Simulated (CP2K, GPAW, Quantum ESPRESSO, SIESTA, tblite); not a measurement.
**CP2K on glassy nearly rigid 61SiO2-11SrO-15BaO-13ZnO (mol %) at 1500 K (120 atoms): settings against a plane-wave reference**

Wanted: CP2K inputs and outputs for glassy nearly rigid 61SiO2-11SrO-15BaO-13ZnO (mol %) at 1500 K (120 atoms), checked against a plane-wave reference.

Method: the method is named at each step, in CP2K 2026.2.

**1. The structure**

The cell holds 120 atoms: 28 Si, 5 Sr, 7 Ba, 6 Zn and 74 O. Cell: a = 12.268 Å, b = 12.268 Å, c = 12.268 Å, α = 90.0°, β = 90.0°, γ = 90.0°. 120 atoms (28 Si, 5 Sr, 7 Ba, 6 Zn, 74 O) placed at random at 3.38 g/cm³, melted at 4000 K for 10 ps at fixed volume with the Morse and Coulomb pair potential with partial charges (Pedone, Malavasi, Menziani, Cormack and Segre, J. Phys. Chem. B 110, 11780 (2006)). Snapshot at the end of a hold of 10 ps at 1500 K and fixed volume. Then every atom was moved at random, 0.02 Å r.m.s. a Cartesian component.

The yardstick, on the same geometry:

```
method                                           : Kohn-Sham DFT, PBE, SSSP efficiency 1.3.0 pseudopotentials, plane waves (Quantum ESPRESSO 7.5); sssp-pbe-1.3.0-efficiency, cutoffs 60/480 Ry, Γ point
r.m.s. force component                           : 3.432 eV/Å
longest force                                    : 24.21 eV/Å
pressure                                         : 6.725 GPa
gap (highest filled to lowest empty level) : 1.362 eV
time                                             : 17 min on 4 MPI ranks of Arm Neoverse V1, shared host
CPU time                                         : 70 min
```

**2. PBE, DZVP-MOLOPT-SR, 800/50 Ry, diagonalisation**

Method: Kohn-Sham DFT, PBE, GTH-PBE pseudopotentials, Gaussian and plane waves, DZVP-MOLOPT-SR-GTH, diagonalisation.

Contents of input.inp:

```
&GLOBAL
  PROJECT cell
  RUN_TYPE ENERGY_FORCE
  PRINT_LEVEL LOW
&END GLOBAL
&FORCE_EVAL
  METHOD QS
  STRESS_TENSOR ANALYTICAL
  &DFT
    BASIS_SET_FILE_NAME BASIS_MOLOPT
    POTENTIAL_FILE_NAME GTH_POTENTIALS
    &MGRID
      CUTOFF 800
      REL_CUTOFF 50
      NGRIDS 5
    &END MGRID
    &QS
      EPS_DEFAULT 1.0E-12
    &END QS
    &SCF
      SCF_GUESS ATOMIC
      EPS_SCF 5.0E-06
      MAX_SCF 200
      ADDED_MOS 15
      &DIAGONALIZATION
        ALGORITHM STANDARD
      &END DIAGONALIZATION
      &SMEAR ON
        METHOD FERMI_DIRAC
        ELECTRONIC_TEMPERATURE [K] 580
      &END SMEAR
      &MIXING
        METHOD BROYDEN_MIXING
        ALPHA 0.3
        NBROYDEN 12
      &END MIXING
      &PRINT
        &RESTART OFF
        &END RESTART
      &END PRINT
    &END SCF
    &XC
      &XC_FUNCTIONAL PBE
      &END XC_FUNCTIONAL
    &END XC
    &PRINT
      &MULLIKEN ON
      &END MULLIKEN
      &HIRSHFELD ON
        SHAPE_FUNCTION DENSITY
      &END HIRSHFELD
      &MO ON
        EIGENVALUES T
        OCCUPATION_NUMBERS T
        MO_INDEX_RANGE 363 386
        &EACH
          QS_SCF 0
        &END EACH
        ADD_LAST NUMERIC
      &END MO
    &END PRINT
  &END DFT
  &SUBSYS
    &CELL
      A 12.26840 0.00000 0.00000
      B 0.00000 12.26840 0.00000
      C 0.00000 0.00000 12.26840
    &END CELL
    &COORD
      SCALED
      Si 0.59358 0.55171 0.03821
      Si 0.17641 0.52288 0.28398
      Si 0.77041 0.07123 0.48977
      Si 0.06041 0.73552 0.62147
      Si 0.04584 0.91698 0.79537
      Si 0.51568 0.10357 0.08238
      Si 0.25322 0.37098 0.86594
      Si 0.27167 0.76321 0.88379
      Si 0.20970 0.56068 0.01117
      Si 0.48086 0.94300 0.88622
      Si 0.01507 0.32714 0.78335
      Si 0.97449 0.09519 0.67538
      Si 0.42466 0.12428 0.33301
      Si 0.15926 0.19592 0.16973
      Si 0.66241 0.36336 0.65030
      Si 0.25561 0.57620 0.69830
      Si 0.22747 0.73041 0.40532
      Si 0.79155 0.45158 0.16456
      Si 0.86145 0.69056 0.48095
      Si 0.24769 0.96029 0.27246
      Si 0.74153 0.03599 0.05665
      Si 0.56461 0.17171 0.52893
      Si 0.93811 0.47019 0.36005
      Si 0.47681 0.51505 0.54725
      Si 0.97231 0.08373 0.13639
      Si 0.38676 0.34714 0.36260
      Si 0.60039 0.72982 0.49837
      Si 0.89110 0.73092 0.86576
      Sr 0.41552 0.94355 0.56061
      Sr 0.42291 0.72497 0.22675
      Sr 0.39474 0.36978 0.08937
      Sr 0.06130 0.75638 0.07959
      Sr 0.28191 0.10809 0.71152
      Ba 0.23921 0.04168 0.99350
      Ba 0.71162 0.93836 0.74144
      Ba 0.65110 0.64675 0.74515
      Ba 0.11331 0.29035 0.48761
      Ba 0.72050 0.73831 0.21587
      Ba 0.76964 0.28637 0.94186
      Ba 0.99225 0.94270 0.41397
      Zn 0.94843 0.53770 0.93344
      Zn 0.71918 0.81238 0.95738
      Zn 0.90608 0.51468 0.69489
      Zn 0.63926 0.20101 0.27347
      Zn 0.50106 0.24668 0.83524
      Zn 0.85101 0.22852 0.29803
      O 0.94718 0.98273 0.72467
      O 0.54889 0.78842 0.60675
      O 0.78515 0.75894 0.81601
      O 0.93999 0.71150 0.58914
      O 0.25209 0.46025 0.96369
      O 0.11941 0.02088 0.80182
      O 0.56621 0.79556 0.38592
      O 0.96885 0.10948 0.25916
      O 0.18331 0.86080 0.34207
      O 0.72659 0.72151 0.51146
[... 60 atom lines left out ...]
      O 0.62898 0.27558 0.74608
      O 0.35167 0.22381 0.37592
      O 0.18356 0.53834 0.14591
      O 0.12655 0.61582 0.65764
    &END COORD
    &KIND Si
      BASIS_SET DZVP-MOLOPT-SR-GTH-q4
      POTENTIAL GTH-PBE-q4
    &END KIND
    &KIND Sr
      BASIS_SET DZVP-MOLOPT-SR-GTH-q10
      POTENTIAL GTH-PBE-q10
    &END KIND
    &KIND Ba
      BASIS_SET DZVP-MOLOPT-SR-GTH-q10
      POTENTIAL GTH-PBE-q10
    &END KIND
    &KIND Zn
      BASIS_SET DZVP-MOLOPT-SR-GTH-q12
      POTENTIAL GTH-PBE-q12
    &END KIND
    &KIND O
      BASIS_SET DZVP-MOLOPT-SR-GTH-q6
      POTENTIAL GTH-PBE-q6
    &END KIND
  &END SUBSYS
  &PRINT
    &FORCES ON
    &END FORCES
    &STRESS_TENSOR ON
    &END STRESS_TENSOR
  &END PRINT
&END FORCE_EVAL
```

Started as:

```sh
$ OMP_NUM_THREADS=1 mpirun -np 4 cp2k.psmp -i input.inp > output.txt
```

Numbers of over 12 decimals in the logs are rounded to 6 here.

What it wrote:

```text
CP2K| version string:                                       CP2K version 2026.2
 CP2K| Input file name                                                 input.inp
 GLOBAL| Basis set file name                                        BASIS_MOLOPT
 GLOBAL| Potential file name                                      GTH_POTENTIALS
 GLOBAL| Run type                                                   ENERGY_FORCE
 GLOBAL| Total number of message passing processes                             4
 GLOBAL| Number of threads for this process                                    1
 TOTAL NUMBERS AND MAXIMUM NUMBERS
  Total number of            - Atomic kinds:                                   5
                             - Atoms:                                        120
                             - Shell sets:                                   120
                             - Shells:                                       624
                             - Primitive Cartesian functions:                590
                             - Cartesian basis functions:                   1788
                             - Spherical basis functions:                   1644
  Maximum angular momentum of- Orbital basis functions:                        3
                             - Local part of the GTH pseudopotential:          2
                             - Non-local part of the GTH pseudopotential:      4
 SCF PARAMETERS         Density guess:                                    ATOMIC
                        max_scf:                                             200
                        eps_scf:                                        5.00E-06
                        added MOs                                        15    0
                        Mixing method:                            BROYDEN_MIXING
                                                charge density mixing in g-space
                        Smear method:                                FERMI_DIRAC
                        Electronic temperature [K]:                        580.0
                        Electronic temperature [a.u.]:                  1.84E-03
                        Accuracy threshold:                             1.00E-10
 Extrapolation method: initial_guess
 Number of electrons:                                                        748
 Number of occupied orbitals:                                                374
 Number of molecular orbitals:                                               389
 Number of orbital functions:                                               1644
 Number of independent orbital functions:                                   1644
 SCF WAVEFUNCTION OPTIMIZATION
  Step     Update method      Convergence         Total energy    Change
     1 NoMix/Diag. 0.30E+00     1.94895697     -1999.6395148571 -2.00E+03
     2 Broy./Diag. 0.30E+00     0.30316974     -1874.6647510640  1.25E+02
     3 Broy./Diag. 0.30E+00     0.12686939     -1977.1436906605 -1.02E+02
     4 Broy./Diag. 0.30E+00     0.03424288     -1998.7994036485 -2.17E+01
[...]
15 Broy./Diag. 0.30E+00     0.00000600     -1996.6156735293 -3.22E-04
    16 Broy./Diag. 0.30E+00     0.00000245     -1996.6157092642 -3.57E-05
  *** SCF run converged in    16 steps ***
  Electronic density on regular grids:       -747.9999999999        0.0000000001
  Core density on regular grids:              747.9999999994       -0.0000000006
  Total charge density on r-space grids:       -0.0000000005
  Total charge density g-space grids:          -0.0000000005
  Overlap energy of the core charge distribution:               1.56802e-05
  Self energy of the core charge distribution:              -4497.592052
  Core Hamiltonian energy:                                   1246.591283
  Hartree energy:                                            1657.835884
  Exchange-correlation energy:                               -403.450840
  Electronic entropic energy:                                  -7.60825e-07
  Fermi energy:                                                 0.181589
  Total energy:                                             -1996.615709
  Total energy (extrapolated to T->0):                      -1996.615709
 MO| EIGENVALUES AND OCCUPATION NUMBERS
 MO|
 MO|  Index      Eigenvalue [a.u.]        Eigenvalue [eV]             Occupation
 MO|    363               0.115147               3.133296               2.000000
 MO|    364               0.121782               3.313858               2.000000
 MO|    365               0.124987               3.401068               2.000000
[...]
MO|    385               0.278949               7.590597               0.000000
 MO|    386               0.285260               7.762312               0.000000
 MO| Sum:                                                             748.000000
 MO| E(Fermi):            0.181589 a.u.          4.941288 eV
 !-----------------------------------------------------------------------------!
                     Mulliken Population Analysis
 #  Atom  Element  Kind  Atomic population                           Net charge
       1     Si       1          3.441513                              0.558487
       2     Si       1          3.201430                              0.798570
       3     Si       1          3.394175                              0.605825
[...]
119     O        5          6.533194                             -0.533194
     120     O        5          6.552756                             -0.552756
 # Total charge                            748.000000                  0.000000
 !-----------------------------------------------------------------------------!
 !-----------------------------------------------------------------------------!
                           Hirshfeld Charges
  #Atom  Element  Kind  Ref Charge     Population                    Net charge
      1       Si     1       4.000          3.641                         0.359
      2       Si     1       4.000          3.391                         0.609
      3       Si     1       4.000          3.608                         0.392
[...]
119       O      5       6.000          6.265                        -0.265
    120       O      5       6.000          6.303                        -0.303
  Total Charge                                                            0.000
 !-----------------------------------------------------------------------------!
 ENERGY| Total FORCE_EVAL ( QS ) energy [hartree]          -1996.615729
 FORCES| Atomic forces [hartree/bohr]
 FORCES|   Atom     x               y               z               |f|
 FORCES|      1 -2.63387688E-02 -1.68350591E-02  3.51016273E-02   4.70029169E-02
 FORCES|      2  7.73209608E-02 -1.06236853E-01 -9.77931913E-02   1.63793492E-01
 FORCES|      3  4.66882325E-02 -8.26786381E-02  1.36689358E-01   1.66431754E-01
[...]
FORCES|    119  8.29416482E-03  3.05620295E-03  1.58497046E-02   1.81479113E-02
 FORCES|    120  3.35930412E-02 -1.27495007E-02  9.16623049E-03   3.70818280E-02
 FORCES| Sum     2.86158034E-03 -2.85563924E-03 -3.34868333E-03
 FORCES| Total atomic force                                       5.24947593E-03
 STRESS| Analytical stress tensor [bar]
 STRESS|                        x                   y                   z
 STRESS|      x        6.47497356743E+04   1.27534126792E+04   1.73675208411E+04
 STRESS|      y        1.27534126792E+04   6.74944050458E+04   7.13820712459E+03
 STRESS|      z        1.73675208411E+04   7.13820712459E+03   6.92773937251E+04
 STRESS| 1/3 Trace                                             6.71738448150E+04
```

Banners, paths, timers and routine set-up lines are dropped from the logs unmarked, and long logs keep their key lines alone; longer cuts are marked.

Against the reference:

```
r.m.s. force component                           : 3.279 eV/Å
r.m.s. difference of force components            : 223.3 meV/Å
longest difference of force vectors              : 1689 meV/Å
force difference over r.m.s. force               : 6.507 %
slope of forces against the reference's          : 0.9543
correlation of force components                  : 0.9988
gap (highest filled to lowest empty level) : 1.172 eV
gap difference                                   : -0.1893 eV
pressure                                         : 6.717 GPa
pressure difference                              : -0.0073 GPa
```

Length of the force difference by element (eV/Å):

| element | atoms | mean | most |
| --- | --- | --- | --- |
| Ba | 7 | 0.23 | 0.55 |
| O | 74 | 0.25 | 1.5 |
| Si | 28 | 0.45 | 1.7 |
| Sr | 5 | 0.15 | 0.19 |
| Zn | 6 | 0.18 | 0.24 |

Levels nearest the highest filled one (eV from it): -1.22, -1.04, -0.95, -0.88, -0.84, -0.78, -0.68, -0.58, -0.43, -0.39, -0.21, 0.00, 1.17, 1.62, 2.03, 2.19, 2.58, 2.68, 2.71, 2.84, 3.01, 3.12, 3.24, 3.41.

The surroundings of Sr30, one of the 5 Sr atoms, nearest first, numbered as they follow in the input and with coordinates relative to it.

| atom | x | y | z | distance (Å) | bonds | Hirshfeld charge (e) | Fx | Fy | Fz (eV/Å) |
| --- | --- | --- | --- | --- | --- | --- | --- | --- | --- |
| Sr30 | 0.00 | 0.00 | 0.00 | 0.00 | 4 | 0.68 | 0.00 | -0.20 | 0.02 |
| O91 | -1.42 | 1.95 | -0.34 | 2.44 | 3 | -0.42 | 3.36 | -2.82 | -4.82 |
| O70 | 0.74 | -2.09 | -1.31 | 2.57 | 3 | -0.43 | -0.59 | 0.94 | -0.71 |
| O53 | 1.76 | 0.87 | 1.95 | 2.77 | 3 | -0.41 | -0.02 | -1.35 | -0.39 |
| O115 | -2.53 | -1.11 | 1.15 | 3.00 | 3 | -0.23 | 1.05 | 3.13 | 0.34 |
| O81 | -1.29 | 0.36 | 2.82 | 3.12 | 2 | -0.40 | 19.85 | 4.40 | 10.06 |
| Si17 | -2.40 | 0.07 | 2.19 | 3.25 | 4 | 0.52 | -21.14 | 1.23 | -5.61 |
| O59 | -1.86 | -0.50 | -2.93 | 3.51 | 3 | -0.27 | 1.22 | -4.14 | 3.56 |
| Si20 | -2.15 | 2.89 | 0.56 | 3.64 | 4 | 0.50 | -0.40 | 1.21 | 2.55 |

Forces lie 6.5 % from the reference's.

**3. PBE, DZVP-MOLOPT-SR, 800/50 Ry, TRS4 filter 1e-07, SCF 1e-07**

Method: Kohn-Sham DFT, PBE, GTH-PBE pseudopotentials, Gaussian and plane waves, DZVP-MOLOPT-SR-GTH, linear-scaling purification of the density matrix.

Changes to input.inp since step 2:

```diff
@@ -17,26 +17,14 @@
     &QS
-      EPS_DEFAULT 1.0E-12
+      EPS_DEFAULT 1.0E-10
+      LS_SCF T
     &END QS
-    &SCF
-      SCF_GUESS ATOMIC
-      EPS_SCF 5.0E-06
-      MAX_SCF 200
-      ADDED_MOS 15
-      &DIAGONALIZATION
-        ALGORITHM STANDARD
-      &END DIAGONALIZATION
-      &SMEAR ON
-        METHOD FERMI_DIRAC
-        ELECTRONIC_TEMPERATURE [K] 580
-      &END SMEAR
-      &MIXING
-        METHOD BROYDEN_MIXING
-        ALPHA 0.3
-        NBROYDEN 12
-      &END MIXING
-      &PRINT
-        &RESTART OFF
-        &END RESTART
-      &END PRINT
-    &END SCF
+    &LS_SCF
+      PURIFICATION_METHOD TRS4
+      EPS_FILTER 1.0E-07
+      EPS_SCF 1.0E-07
+      MAX_SCF 60
+      S_PRECONDITIONER ATOMIC
+      MIXING_FRACTION 0.45
+      REPORT_ALL_SPARSITIES F
+    &END LS_SCF
     &XC
@@ -48,14 +36,2 @@
       &END MULLIKEN
-      &HIRSHFELD ON
-        SHAPE_FUNCTION DENSITY
-      &END HIRSHFELD
-      &MO ON
-        EIGENVALUES T
-        OCCUPATION_NUMBERS T
-        MO_INDEX_RANGE 363 386
-        &EACH
-          QS_SCF 0
-        &END EACH
-        ADD_LAST NUMERIC
-      &END MO
     &END PRINT
```

What it wrote:

```text
CP2K| version string:                                       CP2K version 2026.2
 CP2K| Input file name                                                 input.inp
 GLOBAL| Basis set file name                                        BASIS_MOLOPT
 GLOBAL| Potential file name                                      GTH_POTENTIALS
[... lines left out ...]
 Re-scaling the density matrix to get the right number of electrons
[... lines left out ...]
 SCF run converged in    15 steps.
[... lines left out ...]
 ENERGY| Total FORCE_EVAL ( QS ) energy [hartree]          -1996.615651
[... lines left out ...]
 FORCES|      1 -2.56677910E-02 -1.63343228E-02  3.50290532E-02   4.63969844E-02
 FORCES|      2  7.77872556E-02 -1.06226943E-01 -9.76693440E-02   1.63933893E-01
 FORCES|      3  4.68360415E-02 -8.18244750E-02  1.36784718E-01   1.66129223E-01
[...]
FORCES|    119  8.27867831E-03  3.07908988E-03  1.58155834E-02   1.81149106E-02
 FORCES|    120  3.36538346E-02 -1.27435003E-02  9.17497343E-03   3.71370101E-02
 FORCES| Sum     2.86087796E-03 -2.85568695E-03 -3.34911382E-03
 FORCES| Total atomic force                                       5.24939368E-03
 STRESS| Analytical stress tensor [bar]
 STRESS|                        x                   y                   z
 STRESS|      x        6.46050239541E+04   1.27679591439E+04   1.72701744074E+04
 STRESS|      y        1.27679591439E+04   6.74382015439E+04   7.09189610760E+03
 STRESS|      z        1.72701744074E+04   7.09189610760E+03   6.92880562184E+04
 STRESS| 1/3 Trace                                             6.71104272388E+04
```

Hardware: 4 MPI ranks.

Numbers from this run, and their distance from the reference:

- r.m.s. force component: 3.277 eV/Å
- r.m.s. difference of force components: 221.9 meV/Å
- longest difference of force vectors: 1689 meV/Å
- force difference over r.m.s. force: 6.466 %
- slope of forces against the reference's: 0.9538
- correlation of force components: 0.9989
- pressure: 6.711 GPa
- pressure difference: -0.0137 GPa
- energy less the same-level run's: 0.0178 meV/atom
- r.m.s. force difference from the same-level run: 13.68 meV/Å

Against the first run (6.5 %), the force difference from the reference is 6.5 %: another solver or mixer reaches the same state.

(Continued in part 2 of 3.)

[Also dropped from logs without a mark: logging warnings of Python, and SIESTA's first energy breakdown and zero terms.]

[Logs are printed without paths, hosts, clocks, repeated set-up lines and the standing remarks that a program may print on its own settings, such as how far it seeks lower states.]

[Hosts, paths, dates, database ids (printed as entryN), source tags and the programs' standing remarks are cut or masked in the printed files.]
